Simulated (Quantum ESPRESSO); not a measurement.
# ZnSe (Stilleite): band edges against volume

How do the gap and the masses of ZnSe (Stilleite) follow its volume? The cell was relaxed beforehand at this level; its volume lies 3.3 % over that of the starting entry.

Program: Quantum ESPRESSO 7.5. Level of theory: DFT PBE, scalar-relativistic, plane waves, PseudoDojo norm-conserving pseudopotentials, table sr-pbe-0.4.1-standard. Results are calculated unless marked as measured.

## (1) Set-up

Symmetry: F-43m, No. 216, cubic system. Conventional cell: a = 5.729 Å, b = 5.729 Å, c = 5.729 Å, α = 90.00°, β = 90.00°, γ = 90.00°. Nearest to Zn lie 4 Se at 2.48 Å. Nearest to Se lie 4 Zn at 2.48 Å. Farther neighbours and most contacts between anions are not listed.

Coordinates:

```cif
data_structure
_symmetry_space_group_name_H-M 'P 1'
_symmetry_Int_Tables_number 1
_cell_length_a 4.0513
_cell_length_b 4.0513
_cell_length_c 4.0513
_cell_angle_alpha 60.000
_cell_angle_beta 60.000
_cell_angle_gamma 60.000
_cell_volume 47.02
loop_
_atom_site_label
_atom_site_type_symbol
_atom_site_fract_x
_atom_site_fract_y
_atom_site_fract_z
_atom_site_occupancy
Zn1 Zn 0.00000 0.00000 0.00000 1
Se2 Se 0.75000 0.75000 0.75000 1
```

## (2) Ground state

The ground state of the cell from which the strained cells are made.

The input, scf.in:

```
&control
   calculation = 'scf'
   prefix = 'x'
   outdir = './tmp'
   pseudo_dir = './pseudo'
   tprnfor = .true.
   tstress = .true.
/
&system
   ibrav = 0
   nat = 2
   ntyp = 2
   ecutwfc = 86.0
   occupations = 'fixed'
   nbnd = 20
/
&electrons
   conv_thr = 1.0d-12
   mixing_beta = 0.7
   electron_maxstep = 100
/
ATOMIC_SPECIES
 Zn     65.3800  Zn.upf
 Se     78.9710  Se.upf
CELL_PARAMETERS angstrom
     0.000000000    2.864682497    2.864682497
     2.864682497    0.000000000    2.864682497
     2.864682497    2.864682497    0.000000000
ATOMIC_POSITIONS crystal
 Zn     0.000000000   0.000000000   0.000000000
 Se     0.750000000   0.750000000   0.750000000
K_POINTS automatic
 6 6 6 0 0 0
```

Started as:

```sh
> OMP_NUM_THREADS=1 mpirun -n 4 pw.x -nk 4 -in scf.in > scf.out
```

Log:

```text
Program PWSCF v.7.5

     This program is part of the open-source Quantum ESPRESSO suite
     for quantum simulation of materials; please cite
         "P. Giannozzi et al., J. Phys.:Condens. Matter 21 395502 (2009);
         "P. Giannozzi et al., J. Phys.:Condens. Matter 29 465901 (2017);
         "P. Giannozzi et al., J. Chem. Phys. 152 154105 (2020);
     in publications or presentations arising from this work. More details at

     Message from routine setup:
[...]
Total force =     0.000000     Total SCF correction =     0.000000

     Computing stress (Cartesian axis) and pressure

          total   stress  (Ry/bohr**3)                   (kbar)     P=        0.10
   0.00000066  -0.00000000  -0.00000000            0.10       -0.00       -0.00
  -0.00000000   0.00000066  -0.00000000           -0.00        0.10       -0.00
  -0.00000000  -0.00000000   0.00000066           -0.00       -0.00        0.10

     Writing all to output data dir ./tmp/x.save/ :
     XML data file, charge density, pseudopotentials, collected wavefunctions

   JOB DONE.
[key lines of the parts left out:]
!    total energy              =    -660.66033097 Ry
convergence has been achieved in  10 iterations
```

Run time: 7.8 s. Hardware: 4 MPI ranks of Arm Neoverse V1, shared host; peak memory 0.08 GiB; 31 s of CPU time.

Numbers from this step:

- free energy: -8988.7417 eV
- energy per atom: -4494.3709 eV
- volume per atom: 23.51 Å³
- pressure: 0.01 GPa
- gap on the ground-state mesh: 1.159 eV

At this level the gap is 1.16 eV on the k-mesh of the self-consistent run, which can miss the band edges.

## (3) Cell, V/V0 = 1

The unstrained member of the series.

scf.in, as its differences from that of step 2:

```diff
@@ -13,7 +13,8 @@
    ecutwfc = 86.0
-   occupations = 'fixed'
-   nbnd = 20
+   occupations = 'smearing'
+   smearing = 'gaussian'
+   degauss = 0.001
 /
 &electrons
-   conv_thr = 1.0d-12
+   conv_thr = 1.0d-10
    mixing_beta = 0.7
```

Log:

```text
[banner, memory and clock lines left out]
Program PWSCF v.7.5

     Message from routine setup:
     using ibrav=0 with symmetry is DISCOURAGED, use correct ibrav instead

     G-vector sticks info

     bravais-lattice index     =            0
     lattice parameter (alat)  =       7.6558  a.u.
     unit-cell volume          =     317.2898 (a.u.)^3
     number of atoms/cell      =            2
     number of atomic types    =            2
[...]
atom    2 type  2   force =     0.00000000   -0.00000000    0.00000000

     Total force =     0.000000     Total SCF correction =     0.000000

     Computing stress (Cartesian axis) and pressure

          total   stress  (Ry/bohr**3)                   (kbar)     P=        0.10
[...]
-0.00000000   0.00000069  -0.00000000           -0.00        0.10       -0.00
   0.00000000  -0.00000000   0.00000069            0.00       -0.00        0.10

     XML data file, charge density, pseudopotentials, collected wavefunctions
[key lines of the parts left out:]
!    total energy              =    -660.66033097 Ry
the Fermi energy is     8.4032 ev
convergence has been achieved in  10 iterations
```

The job ended after 8.4 s (4 MPI ranks; peak memory 0.08 GiB).

The pressure is 0.01 GPa.

The run ends at a pressure of 0.01 GPa.

## (4) Band edges, V/V0 = 1

Central differences along 13 directions give the curvature at each extremum. Two step lengths are used, which the caption names.

The input, bands.in:

```
&control
  verbosity = 'high'
   calculation = 'bands'
   prefix = 'x'
   outdir = './tmp'
   pseudo_dir = './pseudo'
/
&system
  nbnd = 26
   ibrav = 0
   nat = 2
   ntyp = 2
   ecutwfc = 86.0
   occupations = 'smearing'
   smearing = 'gaussian'
   degauss = 0.001
/
&electrons
  diago_full_acc = .true.
  diago_thr_init = 1.0d-9
   conv_thr = 1.0d-10
   mixing_beta = 0.7
   electron_maxstep = 100
/
ATOMIC_SPECIES
 Zn     65.3800  Zn.upf
 Se     78.9710  Se.upf
CELL_PARAMETERS angstrom
     0.000000000    2.864682497    2.864682497
     2.864682497    0.000000000    2.864682497
     2.864682497    2.864682497    0.000000000
ATOMIC_POSITIONS crystal
 Zn     0.000000000   0.000000000   0.000000000
 Se     0.750000000   0.750000000   0.750000000
K_POINTS crystal
 106
   0.000000000  0.000000000  0.000000000 1
   0.000000000  0.003647427  0.003647427 1
   0.003647427  0.000000000  0.003647427 1
   0.003647427  0.003647427  0.000000000 1
   0.002579120  0.002579120  0.005158241 1
  -0.002579120  0.002579120  0.000000000 1
   0.002579120  0.005158241  0.002579120 1
  -0.002579120  0.000000000  0.002579120 1
      [... 98 more points cut here ...]
```

Started as:

```sh
> OMP_NUM_THREADS=1 mpirun -n 4 pw.x -nk 4 -in bands.in > bands.out
```

Log:

```text
[banner, memory and clock lines left out]
Program PWSCF v.7.5

     Atomic positions and unit cell read from directory:
     ./tmp/x.save/

     Message from routine setup:
     using ibrav=0 with symmetry is DISCOURAGED, use correct ibrav instead

     G-vector sticks info

     bravais-lattice index     =            0
     lattice parameter (alat)  =       7.6558  a.u.
     unit-cell volume          =     317.2898 (a.u.)^3
     number of atoms/cell      =            2
     number of atomic types    =            2
     number of electrons       =        36.00
[...]
k = 0.0052-0.0000 0.0000 (  4279 PWs)   bands (ev):

[...]
19.3177  20.8956

          k =-0.0000 0.0052 0.0000 (  4279 PWs)   bands (ev):

[...]
19.3177  20.8956

          k = 0.0000-0.0000 0.0052 (  4279 PWs)   bands (ev):

[...]
19.3177  20.8956

     [... levels at further points cut ...]
          k = 0.0112-0.0112-0.0112 (  4279 PWs)   bands (ev):

[...]
-38.9418  -5.1569   1.4645   1.4647   1.4647   1.8031   1.8031   7.8557
     7.8943   7.8943   9.0932  13.7152  13.7237  13.7237  17.7320  19.2921
    19.2921  20.8764

     XML data file, pseudopotentials, collected wavefunctions
```

The job ended after 27 s (4 MPI ranks; peak memory 0.08 GiB).

Principal masses from central differences at 0.008 and 0.03 1/Å; none where several bands meet, where no mass tensor could be fitted or where the gap at the point is too small for a parabola; 0.04 and 0.08 1/Å away from Γ, extrapolated to zero step, since the plane-wave count jumps with k. Band extrema:

```
      band  point  k1  k2  k3  valleys in the zone  degeneracy  E - E_VBM (eV)  direct gap there (eV)  m1 (m_e)  m2 (m_e)  m3 (m_e)  DOS mass of one valley (m_e)  conductivity mass (m_e)  non-parabolicity (1/eV)
conduction      Γ   0   0   0                    1           1           1.159                  1.159    0.0897    0.0897    0.0897                        0.0897                   0.0897                     0.88
   valence      Γ   0   0   0                    1           3               0                  1.159         -         -         -                             -                        -                        -
```

The gap is 1.159 eV. Spin–orbit coupling, left out, would remix the top valence bands.

## (5) Cell, V/V0 = 0.98

The volume is imposed; shape and ions relax where symmetry leaves them free.

The cell differs from the one that the last finished run ended in (a 4.051 → 4.024 Å, b 4.051 → 4.024 Å, c 4.051 → 4.024 Å).

scf.in, as its differences from that of step 3:

```diff
@@ -26,5 +26,5 @@
 CELL_PARAMETERS angstrom
-     0.000000000    2.864682497    2.864682497
-     2.864682497    0.000000000    2.864682497
-     2.864682497    2.864682497    0.000000000
+     0.000000000    2.845455861    2.845455861
+     2.845455861    0.000000000    2.845455861
+     2.845455861    2.845455861    0.000000000
 ATOMIC_POSITIONS crystal
```

Started as:

```sh
> OMP_NUM_THREADS=1 mpirun -n 4 pw.x -nk 4 -in scf.in > scf.out
```

Log:

```text
[banner, memory and clock lines left out]
Program PWSCF v.7.5

     Message from routine setup:
     using ibrav=0 with symmetry is DISCOURAGED, use correct ibrav instead

     G-vector sticks info

     bravais-lattice index     =            0
     lattice parameter (alat)  =       7.6044  a.u.
     unit-cell volume          =     310.9440 (a.u.)^3
     number of atoms/cell      =            2
     number of atomic types    =            2
[...]
atom    2 type  2   force =     0.00000000    0.00000000    0.00000000

     Total force =     0.000000     Total SCF correction =     0.000000

     Computing stress (Cartesian axis) and pressure

          total   stress  (Ry/bohr**3)                   (kbar)     P=       12.38
[...]
0.00000000   0.00008418   0.00000000            0.00       12.38        0.00
  -0.00000000   0.00000000   0.00008418           -0.00        0.00       12.38

     XML data file, charge density, pseudopotentials, collected wavefunctions
[key lines of the parts left out:]
!    total energy              =    -660.66006453 Ry
the Fermi energy is     8.8292 ev
convergence has been achieved in   9 iterations
```

Wall time 7.7 s (4 MPI ranks); peak memory 0.17 GiB.

The pressure is 1.24 GPa.

The run ends at a pressure of 1.24 GPa.

## (6) Band edges, V/V0 = 0.98

The input, bands.in:

```
&control
  verbosity = 'high'
   calculation = 'bands'
   prefix = 'x'
   outdir = './tmp'
   pseudo_dir = './pseudo'
/
&system
  nbnd = 26
   ibrav = 0
   nat = 2
   ntyp = 2
   ecutwfc = 86.0
   occupations = 'smearing'
   smearing = 'gaussian'
   degauss = 0.001
/
&electrons
  diago_full_acc = .true.
  diago_thr_init = 1.0d-9
   conv_thr = 1.0d-10
   mixing_beta = 0.7
   electron_maxstep = 100
/
ATOMIC_SPECIES
 Zn     65.3800  Zn.upf
 Se     78.9710  Se.upf
CELL_PARAMETERS angstrom
     0.000000000    2.845455861    2.845455861
     2.845455861    0.000000000    2.845455861
     2.845455861    2.845455861    0.000000000
ATOMIC_POSITIONS crystal
 Zn     0.000000000   0.000000000   0.000000000
 Se     0.750000000   0.750000000   0.750000000
K_POINTS crystal
 106
   0.000000000  0.000000000  0.000000000 1
   0.000000000  0.003622947  0.003622947 1
   0.003622947  0.000000000  0.003622947 1
   0.003622947  0.003622947  0.000000000 1
   0.002561810  0.002561810  0.005123621 1
  -0.002561810  0.002561810  0.000000000 1
   0.002561810  0.005123621  0.002561810 1
  -0.002561810  0.000000000  0.002561810 1
      [... 98 more points cut here ...]
```

Started as:

```sh
> OMP_NUM_THREADS=1 mpirun -n 4 pw.x -nk 4 -in bands.in > bands.out
```

Log:

```text
[banner, memory and clock lines left out]
Program PWSCF v.7.5

     Atomic positions and unit cell read from directory:
     ./tmp/x.save/

     Message from routine setup:
     using ibrav=0 with symmetry is DISCOURAGED, use correct ibrav instead

     G-vector sticks info

     bravais-lattice index     =            0
     lattice parameter (alat)  =       7.6044  a.u.
     unit-cell volume          =     310.9440 (a.u.)^3
     number of atoms/cell      =            2
     number of atomic types    =            2
     number of electrons       =        36.00
[...]
k = 0.0051 0.0000-0.0000 (  4279 PWs)   bands (ev):

[...]
19.6629  21.2450

          k = 0.0000 0.0051-0.0000 (  4279 PWs)   bands (ev):

[...]
19.6629  21.2450

          k =-0.0000 0.0000 0.0051 (  4279 PWs)   bands (ev):

[...]
19.6629  21.2450

     [... levels at further points cut ...]
          k = 0.0111-0.0111-0.0111 (  4279 PWs)   bands (ev):

[...]
-38.6829  -4.9801   1.7005   1.7007   1.7007   2.0573   2.0573   8.1589
     8.1961   8.1961   9.4732  14.0127  14.0211  14.0211  18.1125  19.6369
    19.6369  21.2259

     XML data file, pseudopotentials, collected wavefunctions
```

Run time: 27 s. Hardware: 4 MPI ranks; peak memory 0.17 GiB; 1.8 min of CPU time.

Principal masses from central differences at 0.008 and 0.03 1/Å; none where several bands meet, where no mass tensor could be fitted or where the gap at the point is too small for a parabola; 0.04 and 0.08 1/Å away from Γ, extrapolated to zero step, since the plane-wave count jumps with k. Band extrema:

```
      band  point  k1  k2  k3  valleys in the zone  degeneracy  E - E_VBM (eV)  direct gap there (eV)  m1 (m_e)  m2 (m_e)  m3 (m_e)  DOS mass of one valley (m_e)  conductivity mass (m_e)  non-parabolicity (1/eV)
conduction      Γ   0   0   0                    1           1           1.239                  1.239    0.0937    0.0937    0.0937                        0.0937                   0.0937                     0.83
   valence      Γ   0   0   0                    1           3               0                  1.239         -         -         -                             -                        -                        -
```

The gap is 1.239 eV, +80 meV against the first member of the series.

## (7) Cell, V/V0 = 1.02

The cell differs from the one that the last finished run ended in (a 4.024 → 4.078 Å, b 4.024 → 4.078 Å, c 4.024 → 4.078 Å).

scf.in, as its differences from that of step 5:

```diff
@@ -26,5 +26,5 @@
 CELL_PARAMETERS angstrom
-     0.000000000    2.845455861    2.845455861
-     2.845455861    0.000000000    2.845455861
-     2.845455861    2.845455861    0.000000000
+     0.000000000    2.883654457    2.883654457
+     2.883654457    0.000000000    2.883654457
+     2.883654457    2.883654457    0.000000000
 ATOMIC_POSITIONS crystal
```

Started as:

```sh
> OMP_NUM_THREADS=1 mpirun -n 4 pw.x -nk 4 -in scf.in > scf.out
```

Log:

```text
[banner, memory and clock lines left out]
Program PWSCF v.7.5

     Message from routine setup:
     using ibrav=0 with symmetry is DISCOURAGED, use correct ibrav instead

     G-vector sticks info

     bravais-lattice index     =            0
     lattice parameter (alat)  =       7.7065  a.u.
     unit-cell volume          =     323.6356 (a.u.)^3
     number of atoms/cell      =            2
     number of atomic types    =            2
[...]
atom    2 type  2   force =    -0.00000000    0.00000000    0.00000000

     Total force =     0.000000     Total SCF correction =     0.000000

     Computing stress (Cartesian axis) and pressure

          total   stress  (Ry/bohr**3)                   (kbar)     P=      -10.79
[...]
0.00000000  -0.00007337   0.00000000            0.00      -10.79        0.00
   0.00000000   0.00000000  -0.00007337            0.00        0.00      -10.79

     XML data file, charge density, pseudopotentials, collected wavefunctions
[key lines of the parts left out:]
!    total energy              =    -660.66009795 Ry
the Fermi energy is     7.9929 ev
convergence has been achieved in   9 iterations
```

Wall time 7.8 s (4 MPI ranks); peak memory 0.17 GiB; 31 s of CPU time.

The pressure is -1.08 GPa.

The run ends at a pressure of -1.08 GPa.

## (8) Band edges, V/V0 = 1.02

The input, bands.in:

```
&control
  verbosity = 'high'
   calculation = 'bands'
   prefix = 'x'
   outdir = './tmp'
   pseudo_dir = './pseudo'
/
&system
  nbnd = 26
   ibrav = 0
   nat = 2
   ntyp = 2
   ecutwfc = 86.0
   occupations = 'smearing'
   smearing = 'gaussian'
   degauss = 0.001
/
&electrons
  diago_full_acc = .true.
  diago_thr_init = 1.0d-9
   conv_thr = 1.0d-10
   mixing_beta = 0.7
   electron_maxstep = 100
/
ATOMIC_SPECIES
 Zn     65.3800  Zn.upf
 Se     78.9710  Se.upf
CELL_PARAMETERS angstrom
     0.000000000    2.883654457    2.883654457
     2.883654457    0.000000000    2.883654457
     2.883654457    2.883654457    0.000000000
ATOMIC_POSITIONS crystal
 Zn     0.000000000   0.000000000   0.000000000
 Se     0.750000000   0.750000000   0.750000000
K_POINTS crystal
 106
   0.000000000  0.000000000  0.000000000 1
   0.000000000  0.003671583  0.003671583 1
   0.003671583  0.000000000  0.003671583 1
   0.003671583  0.003671583  0.000000000 1
   0.002596201  0.002596201  0.005192402 1
  -0.002596201  0.002596201  0.000000000 1
   0.002596201  0.005192402  0.002596201 1
  -0.002596201  0.000000000  0.002596201 1
      [... 98 more points cut here ...]
```

Started as:

```sh
> OMP_NUM_THREADS=1 mpirun -n 4 pw.x -nk 4 -in bands.in > bands.out
```

Log:

```text
[banner, memory and clock lines left out]
Program PWSCF v.7.5

     Atomic positions and unit cell read from directory:
     ./tmp/x.save/

     Message from routine setup:
     using ibrav=0 with symmetry is DISCOURAGED, use correct ibrav instead

     G-vector sticks info

     bravais-lattice index     =            0
     lattice parameter (alat)  =       7.7065  a.u.
     unit-cell volume          =     323.6356 (a.u.)^3
     number of atoms/cell      =            2
     number of atomic types    =            2
     number of electrons       =        36.00
[...]
k = 0.0052-0.0000 0.0000 (  4285 PWs)   bands (ev):

[...]
18.9856  20.5587

          k =-0.0000 0.0052 0.0000 (  4285 PWs)   bands (ev):

[...]
18.9856  20.5587

          k = 0.0000-0.0000 0.0052 (  4285 PWs)   bands (ev):

[...]
18.9856  20.5587

     [... levels at further points cut ...]
          k = 0.0112-0.0112-0.0112 (  4315 PWs)   bands (ev):

[...]
-39.1910  -5.3277   1.2359   1.2360   1.2360   1.5573   1.5573   7.5650
     7.6051   7.6051   8.7288  13.4288  13.4375  13.4375  17.3659  18.9603
    18.9603  20.5395

     XML data file, pseudopotentials, collected wavefunctions
```

The job ended after 28 s (4 MPI ranks; peak memory 0.17 GiB).

Principal masses from central differences at 0.008 and 0.03 1/Å; none where several bands meet, where no mass tensor could be fitted or where the gap at the point is too small for a parabola; 0.04 and 0.08 1/Å away from Γ, extrapolated to zero step, since the plane-wave count jumps with k. Band extrema:

```csv
band,point,k1,k2,k3,valleys in the zone,degeneracy,E - E_VBM (eV),direct gap there (eV),m1 (m_e),m2 (m_e),m3 (m_e),DOS mass of one valley (m_e),conductivity mass (m_e),non-parabolicity (1/eV)
conduction,Γ,0,0,0,1,1,1.083,1.083,0.0858,0.0858,0.0858,0.0858,0.0858,0.93
valence,Γ,0,0,0,1,3,0,1.083,-,-,-,-,-,-
```

The gap is 1.083 eV, -77 meV against the first member of the series.

## (9) Cell, V/V0 = 0.96

The cell differs from the one that the last finished run ended in (a 4.078 → 3.997 Å, b 4.078 → 3.997 Å, c 4.078 → 3.997 Å).

scf.in, as its differences from that of step 7:

```diff
@@ -26,5 +26,5 @@
 CELL_PARAMETERS angstrom
-     0.000000000    2.883654457    2.883654457
-     2.883654457    0.000000000    2.883654457
-     2.883654457    2.883654457    0.000000000
+     0.000000000    2.825965825    2.825965825
+     2.825965825    0.000000000    2.825965825
+     2.825965825    2.825965825    0.000000000
 ATOMIC_POSITIONS crystal
```

Started as:

```sh
> OMP_NUM_THREADS=1 mpirun -n 4 pw.x -nk 4 -in scf.in > scf.out
```

Log:

```text
[banner, memory and clock lines left out]
Program PWSCF v.7.5

     Message from routine setup:
     using ibrav=0 with symmetry is DISCOURAGED, use correct ibrav instead

     G-vector sticks info

     bravais-lattice index     =            0
     lattice parameter (alat)  =       7.5523  a.u.
     unit-cell volume          =     304.5982 (a.u.)^3
     number of atoms/cell      =            2
     number of atomic types    =            2
[...]
atom    2 type  2   force =     0.00000000   -0.00000000    0.00000000

     Total force =     0.000000     Total SCF correction =     0.000000

     Computing stress (Cartesian axis) and pressure

          total   stress  (Ry/bohr**3)                   (kbar)     P=       26.16
[...]
-0.00000000   0.00017783   0.00000000           -0.00       26.16        0.00
  -0.00000000  -0.00000000   0.00017783           -0.00       -0.00       26.16

     XML data file, charge density, pseudopotentials, collected wavefunctions
[key lines of the parts left out:]
!    total energy              =    -660.65923651 Ry
the Fermi energy is     9.2720 ev
convergence has been achieved in  10 iterations
```

Elapsed: 8.4 s, on 4 MPI ranks; peak memory 0.17 GiB; 33 s of CPU time.

The pressure is 2.62 GPa.

The run ends at a pressure of 2.62 GPa.

(Continued in part 2 of 3.)

[Launcher and loader lines and one remark on files are left out of these logs.]

[Logs are printed without paths, hosts, clocks, repeated set-up lines and the standing remarks that a program may print on its own settings, such as how far it seeks lower states.]

[Hosts, paths, dates, database ids (printed as entryN), source tags and the programs' standing remarks are cut or masked in the printed files.]
